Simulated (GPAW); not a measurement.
# SiC (P6_3mc): changed settings of a GW run in GPAW

What do changed inputs do to GW on SiC (P6_3mc)?

Method: PBE and many-body steps on it, plane waves, in GPAW 26.7.0.

**1. Starting point**

Symmetry: P6_3mc, No. 186, hexagonal system. Conventional cell: a = 3.076 Å, b = 3.076 Å, c = 10.071 Å, α = 90.00°, β = 90.00°, γ = 120.00°. Nearest to Si lie 4 C at 1.88 to 1.89 Å. Nearest to C lie 4 Si at 1.88 to 1.89 Å. C has 4 Si at 1.88 to 1.89 Å nearest. Farther neighbours are not listed.

Structure file:

```
Si C
1.0
     3.07569    0.00000    0.00000
    -1.53785    2.66363    0.00000
     0.00000    0.00000   10.07065
Si C
4 4
Direct
  0.66667 0.33333 0.93784
  0.33333 0.66667 0.43784
  0.00000 0.00000 0.68789
  0.00000 0.00000 0.18789
  0.66667 0.33333 0.74980
  0.33333 0.66667 0.24980
  0.00000 0.00000 0.50046
  0.00000 0.00000 0.00046
```

The cell and positions are those that the Materials Project relaxed with its own functionals (PBE, PBE+U or r2SCAN), kept fixed.

**2. Base**

This step: GPAW 26.7.0; G0W0 on PBE, plane waves, PAW.

G0W0 replaces the xc potential by the self-energy, built once from these orbitals. Only a window of levels is corrected, while the sums run over the empty bands that the input names.

Contents of run.py:

```python
import json
import numpy as np
from gpaw.mpi import world
from gpaw.response.g0w0 import G0W0

gw = G0W0('full.gpw',
    filename='gw',
    kpts=[0, 2],
    bands=(14, 18),
    ecut=39,
    nbands=45,
    integrate_gamma='WS',
    ppa=True)
gw.calculate()
res = {mode: {k: v for k, v in r.items() if k != 'sigma_eskwn'}
       for mode, r in gw.all_results.items()}

if world.rank == 0:
    with open('result.json', 'w') as f:
        json.dump(res, f, default=lambda x: x.tolist())
```

Launch:

```
mpirun -n 4 gpaw python run.py
```

Numbers of over 12 decimals in the logs are rounded to 6 here.

The log of the run:

```text
Using integrator: PointIntegrator
FrequencyGridDescriptor(from 0.000+0.000j to 0.000+27.211j eV, 2 points)
Nonperiodic BCs:  [False False False]
Using integrator: PointIntegrator
FrequencyGridDescriptor(from 0.000+0.000j to 0.000+27.211j eV, 2 points)
Nonperiodic BCs:  [False False False]
  ___  _ _ _
 |   || | | |
 | | || | | |
 |__ ||_____|
 |___|

BZ k-points: Symmetries present (total): 6

  [... matrices ...]
18 k-points: 3 x 3 x 2 Monkhorst-Pack grid + [0.000000,0.000000,1/4]
6 k-points in the irreducible part of the Brillouin zone
       k-points in crystal coordinates                weights
   0:     0.00000000    0.00000000    0.00000000          1/18
   1:     0.00000000    0.00000000    0.50000000          1/18
   2:     0.33333333    0.00000000    0.00000000          6/18
   3:     0.33333333    0.00000000    0.50000000          6/18
   4:     0.33333333    0.33333333    0.00000000          2/18
   5:     0.33333333    0.33333333    0.50000000          2/18

Distributing spins, k-points and bands (1 x 2 x 4) over 4 processes
Number of blocks: 1

Quasi particle states:
k-points (IBZ indices): [0, 2]
Band range: (14, 18)
  [... matrices ...]
Computational parameters:
Plane wave cut-off: 39 eV
Number of bands: 45
Coulomb cutoff: None
Broadening: 0.1 eV

fxc modes: GW
Kernel: RPA
Using Godby-Needs plasmon-pole approximation:
  Fitting energy: i*E0, E0 = 1.000 Hartree
Summing all q:

Calculating screened Coulomb potential
No Coulomb truncation
FrequencyGridDescriptor(from 0.000+0.000j to 0.000+27.211j eV, 2 points)
Removing empty qpoint cache files...

Calculating chi0 body with:
    Ground state adapter containing:
    Number of spins: 1
    Number of kpoints: 18
    Number of irreducible kpoints: 6
    Number of completely occupied states: 16
    Number of partially occupied states: 16
    Occupied states memory: 4.74609375 M / cpu

    Linear response parametrization:
    q_c: [0.0, 0.0, 0.0]
    Number of frequency points: 2
    Planewave cutoff: 39.0
    Number of bands: 45
    Number of planewaves: 53
    Broadening (eta): 1e-06
    comm.size: 4
    kncomm.size: 4
    blockcomm.size: 1

    Memory estimate of potentially large arrays:
        chi0_wGG: 0.085724 M / cpu
Integrating chi0 body.

Symmetries of q_c:
    Direct symmetries (Uq -> q): 6
    Indirect symmetries (TUq -> q): 6
In total 12 allowed symmetries.

  [... matrices ...]
6 groups of equivalent kpoints. 66.666667% reduction.

Integral kind: response function
Integrating chi0 head and wings.

Symmetries of q_c:
    Direct symmetries (Uq -> q): 6
    Indirect symmetries (TUq -> q): 6
In total 12 allowed symmetries.

  [... matrices ...]
6 groups of equivalent kpoints. 66.666667% reduction.

Integral kind: response function wings

Calculating chi0 body with:
    Ground state adapter containing:
    Number of spins: 1
    Number of kpoints: 18
    Number of irreducible kpoints: 6
    Number of completely occupied states: 16
    Number of partially occupied states: 16
    Occupied states memory: 4.74609375 M / cpu

[... the further q-points ...]

Results:
f:      Occupation numbers
eps:     KS-eigenvalues [eV]
vxc:     KS vxc [eV]
exx:     Exact exchange [eV]
sigma:   Self-energies [eV]
dsigma:  Self-energy derivatives
Z:       Renormalization factors
qp:      QP-energies [eV]

k-point 0 (0): (0.000, 0.000, 0.000)                GW
band       f     eps     vxc     exx   sigma  dsigma       Z      qp
                                                                   GW
  14   1.000   8.354 -15.781 -18.689   3.619  -0.229   0.814   8.932
  15   1.000   8.354 -15.780 -18.689   3.619  -0.229   0.814   8.932
  16   0.000  13.470 -14.475  -8.809  -3.709  -0.212   0.825  15.086
  17   0.000  14.053 -14.449  -8.646  -3.770  -0.213   0.824  15.729

k-point 1 (2): (0.333, 0.000, 0.000)                GW
band       f     eps     vxc     exx   sigma  dsigma       Z      qp
                                                                   GW
  14   1.000   6.982 -15.170 -18.000   3.357  -0.234   0.810   7.409
  15   1.000   7.509 -15.696 -18.854   3.705  -0.235   0.810   7.952
  16   0.000  11.357 -12.144  -7.271  -3.316  -0.200   0.833  12.654
  17   0.000  11.594 -11.857  -7.022  -3.280  -0.201   0.832  12.889
```

Run time: 9.4 s. Hardware: 4 MPI ranks of Arm Neoverse V1, shared host; peak memory 1.1 GiB.

This step gave:

| Quantity | Value |
| --- | --- |
| G0W0 gap on the points computed | 3.723 eV |
| least direct G0W0 gap on the computed points | 4.702 eV |
| Z at the valence top | 0.8135 |
| Z at the conduction bottom | 0.8333 |
| starting gap on the mesh | 3.003 eV |
| k of the valence top | 0, 0, 0 |
| k of the conduction bottom | 0.3333, 0, 0 |

The gap on the mesh goes from 3.00 eV to 3.72 eV, a correction of +0.72 eV.

**3. Fewer bands**

Changes to run.py since step 2:

```diff
@@ -9,4 +9,4 @@
     bands=(14, 18),
-    ecut=39,
-    nbands=45,
+    ecut=52,
+    nbands=36,
     integrate_gamma='WS',
```

Launch:

```
mpirun -n 4 gpaw python run.py
```

The log of the run:

```text
Using integrator: PointIntegrator
FrequencyGridDescriptor(from 0.000+0.000j to 0.000+27.211j eV, 2 points)
Nonperiodic BCs:  [False False False]
Using integrator: PointIntegrator
FrequencyGridDescriptor(from 0.000+0.000j to 0.000+27.211j eV, 2 points)
Nonperiodic BCs:  [False False False]
  ___  _ _ _
 |   || | | |
 | | || | | |
 |__ ||_____|
 |___|

BZ k-points: Symmetries present (total): 6

  [... matrices ...]
18 k-points: 3 x 3 x 2 Monkhorst-Pack grid + [0.000000,0.000000,1/4]
6 k-points in the irreducible part of the Brillouin zone
       k-points in crystal coordinates                weights
   0:     0.00000000    0.00000000    0.00000000          1/18
   1:     0.00000000    0.00000000    0.50000000          1/18
   2:     0.33333333    0.00000000    0.00000000          6/18
   3:     0.33333333    0.00000000    0.50000000          6/18
   4:     0.33333333    0.33333333    0.00000000          2/18
   5:     0.33333333    0.33333333    0.50000000          2/18

Distributing spins, k-points and bands (1 x 2 x 4) over 4 processes
Number of blocks: 1

Quasi particle states:
k-points (IBZ indices): [0, 2]
Band range: (14, 18)
  [... matrices ...]
Computational parameters:
Plane wave cut-off: 52 eV
Number of bands: 36
Coulomb cutoff: None
Broadening: 0.1 eV

fxc modes: GW
Kernel: RPA
Using Godby-Needs plasmon-pole approximation:
  Fitting energy: i*E0, E0 = 1.000 Hartree
Summing all q:

Calculating screened Coulomb potential
No Coulomb truncation
FrequencyGridDescriptor(from 0.000+0.000j to 0.000+27.211j eV, 2 points)
Removing empty qpoint cache files...

Calculating chi0 body with:
    Ground state adapter containing:
    Number of spins: 1
    Number of kpoints: 18
    Number of irreducible kpoints: 6
    Number of completely occupied states: 16
[...]
q_c: [0.0, 0.0, 0.0]
    Number of frequency points: 2
    Planewave cutoff: 52.0
    Number of bands: 36
    Number of planewaves: 65
    Broadening (eta): 1e-06
    comm.size: 4
    kncomm.size: 4
    blockcomm.size: 1

    Memory estimate of potentially large arrays:
        chi0_wGG: 0.128937 M / cpu
Integrating chi0 body.

Symmetries of q_c:
    Direct symmetries (Uq -> q): 6
    Indirect symmetries (TUq -> q): 6
In total 12 allowed symmetries.

  [... matrices ...]
6 groups of equivalent kpoints. 66.666667% reduction.

Integral kind: response function
Integrating chi0 head and wings.

Symmetries of q_c:
    Direct symmetries (Uq -> q): 6
    Indirect symmetries (TUq -> q): 6
In total 12 allowed symmetries.

  [... matrices ...]
6 groups of equivalent kpoints. 66.666667% reduction.

Integral kind: response function wings

Calculating chi0 body with:
    Ground state adapter containing:
    Number of spins: 1
    Number of kpoints: 18
    Number of irreducible kpoints: 6
    Number of completely occupied states: 16
    Number of partially occupied states: 16
    Occupied states memory: 4.74609375 M / cpu

[... the further q-points ...]

Results:
f:      Occupation numbers
eps:     KS-eigenvalues [eV]
vxc:     KS vxc [eV]
exx:     Exact exchange [eV]
sigma:   Self-energies [eV]
dsigma:  Self-energy derivatives
Z:       Renormalization factors
qp:      QP-energies [eV]

k-point 0 (0): (0.000, 0.000, 0.000)                GW
band       f     eps     vxc     exx   sigma  dsigma       Z      qp
                                                                   GW
  14   1.000   8.354 -15.781 -18.689   3.736  -0.234   0.810   9.024
  15   1.000   8.354 -15.780 -18.689   3.736  -0.234   0.810   9.024
  16   0.000  13.470 -14.475  -8.809  -3.328  -0.209   0.827  15.405
[...]
k-point 1 (2): (0.333, 0.000, 0.000)                GW
band       f     eps     vxc     exx   sigma  dsigma       Z      qp
                                                                   GW
[...]
16   0.000  11.357 -12.144  -7.271  -2.990  -0.196   0.836  12.932
  17   0.000  11.594 -11.857  -7.022  -2.951  -0.198   0.835  13.167
```

Elapsed: 8.3 s, on 4 MPI ranks; peak memory 1.2 GiB.

This step gave:

- G0W0 gap on the points computed: 3.907 eV
- least direct G0W0 gap on the computed points: 4.889 eV
- Z at the valence top: 0.8103
- Z at the conduction bottom: 0.8358
- starting gap on the mesh: 3.003 eV
- k of the valence top: 0, 0, 0
- k of the conduction bottom: 0.3333, 0, 0

**4. No empty band in the sums**

Changes to run.py since step 3:

```diff
@@ -10,3 +10,3 @@
     ecut=52,
-    nbands=36,
+    nbands=16,
     integrate_gamma='WS',
```

Launch:

```
mpirun -n 4 gpaw python run.py
```

The log of the run:

```text
Using integrator: PointIntegrator
FrequencyGridDescriptor(from 0.000+0.000j to 0.000+27.211j eV, 2 points)
Nonperiodic BCs:  [False False False]
Using integrator: PointIntegrator
FrequencyGridDescriptor(from 0.000+0.000j to 0.000+27.211j eV, 2 points)
Nonperiodic BCs:  [False False False]
  ___  _ _ _
 |   || | | |
 | | || | | |
 |__ ||_____|
 |___|

BZ k-points: Symmetries present (total): 6

  [... matrices ...]
18 k-points: 3 x 3 x 2 Monkhorst-Pack grid + [0.000000,0.000000,1/4]
6 k-points in the irreducible part of the Brillouin zone
       k-points in crystal coordinates                weights
   0:     0.00000000    0.00000000    0.00000000          1/18
   1:     0.00000000    0.00000000    0.50000000          1/18
   2:     0.33333333    0.00000000    0.00000000          6/18
   3:     0.33333333    0.00000000    0.50000000          6/18
   4:     0.33333333    0.33333333    0.00000000          2/18
   5:     0.33333333    0.33333333    0.50000000          2/18

Distributing spins, k-points and bands (1 x 2 x 4) over 4 processes
Number of blocks: 1

Quasi particle states:
k-points (IBZ indices): [0, 2]
Band range: (14, 18)
  [... matrices ...]
Computational parameters:
Plane wave cut-off: 52 eV
Number of bands: 16
Coulomb cutoff: None
Broadening: 0.1 eV

fxc modes: GW
Kernel: RPA
Using Godby-Needs plasmon-pole approximation:
  Fitting energy: i*E0, E0 = 1.000 Hartree
Summing all q:

Calculating screened Coulomb potential
No Coulomb truncation
FrequencyGridDescriptor(from 0.000+0.000j to 0.000+27.211j eV, 2 points)
Removing empty qpoint cache files...

Calculating chi0 body with:
    Ground state adapter containing:
    Number of spins: 1
    Number of kpoints: 18
    Number of irreducible kpoints: 6
    Number of completely occupied states: 16
[...]
q_c: [0.0, 0.0, 0.0]
    Number of frequency points: 2
    Planewave cutoff: 52.0
    Number of bands: 16
    Number of planewaves: 65
    Broadening (eta): 1e-06
    comm.size: 4
    kncomm.size: 4
    blockcomm.size: 1

    Memory estimate of potentially large arrays:
        chi0_wGG: 0.128937 M / cpu
Integrating chi0 body.

Symmetries of q_c:
    Direct symmetries (Uq -> q): 6
    Indirect symmetries (TUq -> q): 6
In total 12 allowed symmetries.

  [... matrices ...]
6 groups of equivalent kpoints. 66.666667% reduction.

Integral kind: response function
Integrating chi0 head and wings.

Symmetries of q_c:
    Direct symmetries (Uq -> q): 6
    Indirect symmetries (TUq -> q): 6
In total 12 allowed symmetries.

  [... matrices ...]
6 groups of equivalent kpoints. 66.666667% reduction.

Integral kind: response function wings

Calculating chi0 body with:
    Ground state adapter containing:
    Number of spins: 1
    Number of kpoints: 18
    Number of irreducible kpoints: 6
    Number of completely occupied states: 16
    Number of partially occupied states: 16
    Occupied states memory: 4.74609375 M / cpu

[... the further q-points ...]

Results:
f:      Occupation numbers
eps:     KS-eigenvalues [eV]
vxc:     KS vxc [eV]
exx:     Exact exchange [eV]
sigma:   Self-energies [eV]
dsigma:  Self-energy derivatives
Z:       Renormalization factors
qp:      QP-energies [eV]

k-point 0 (0): (0.000, 0.000, 0.000)                GW
band       f     eps     vxc     exx   sigma  dsigma       Z      qp
                                                                   GW
  14   1.000   8.354 -15.781 -18.689     nan     nan     nan     nan
  15   1.000   8.354 -15.780 -18.689     nan     nan     nan     nan
  16   0.000  13.470 -14.475  -8.809     nan     nan     nan     nan
[...]
k-point 1 (2): (0.333, 0.000, 0.000)                GW
band       f     eps     vxc     exx   sigma  dsigma       Z      qp
                                                                   GW
[...]
16   0.000  11.357 -12.144  -7.271     nan     nan     nan     nan
  17   0.000  11.594 -11.857  -7.022     nan     nan     nan     nan
```

The job ended after 6 s (4 MPI ranks; peak memory 1 GiB; 24 s of CPU time).

The run ended normally, though the input holds a fault or crude settings.

The fault put into this input: no empty band in the sums.

**5. The runs together**

Times are wall times on 4 MPI ranks of Arm Neoverse V1, shared host, good to a factor of about two.

```
        run   mesh  bands  screening cutoff (eV)  DFT gap (eV)  gap on the mesh (eV)  direct (eV)   time
       base  3×3×2     45                     39         3.003                 3.723        4.702  9.4 s
fewer bands  3×3×2     36                     52         3.003                 3.907        4.889  8.3 s
```

**6. Results**

* base: 3.723 eV
* fewer bands: 3.907 eV
* known limits: not at the basis limit; coarse k mesh

**Reading.** Fewer bands: +0.185 eV against base (keys changed: ecut_chi and nbands; the shift is their joint effect). Bands and cutoff are finite, so the gap is not at the basis limit. The miss can reach some tenths of an eV and take either sign; the mesh is an error of its own. These stock PAW sets were not made for GW. In the G0W0 runs levels were corrected at 2 k points alone, so a gap called «on the mesh» is the least over those, and an edge elsewhere would be missed. A denser mesh or path gives a starting gap of 2.22 eV: the GW mesh misses a band edge, so its gaps are not the fundamental one. The 3×3×2 mesh is coarse for this cell, which bears on the long-range parts of exchange and screening.

[Paths, hosts, dates, memory and timing lines, banners, echoed tables and standing remarks are left out of the program output.]

[Logs are printed without paths, hosts, clocks, repeated set-up lines and the standing remarks that a program may print on its own settings, such as how far it seeks lower states.]

[Runs of the session that timed out or met a known fault of the program may be left out.]

[Hosts, paths, dates, database ids (printed as entryN), source tags and the programs' standing remarks are cut or masked in the printed files.]
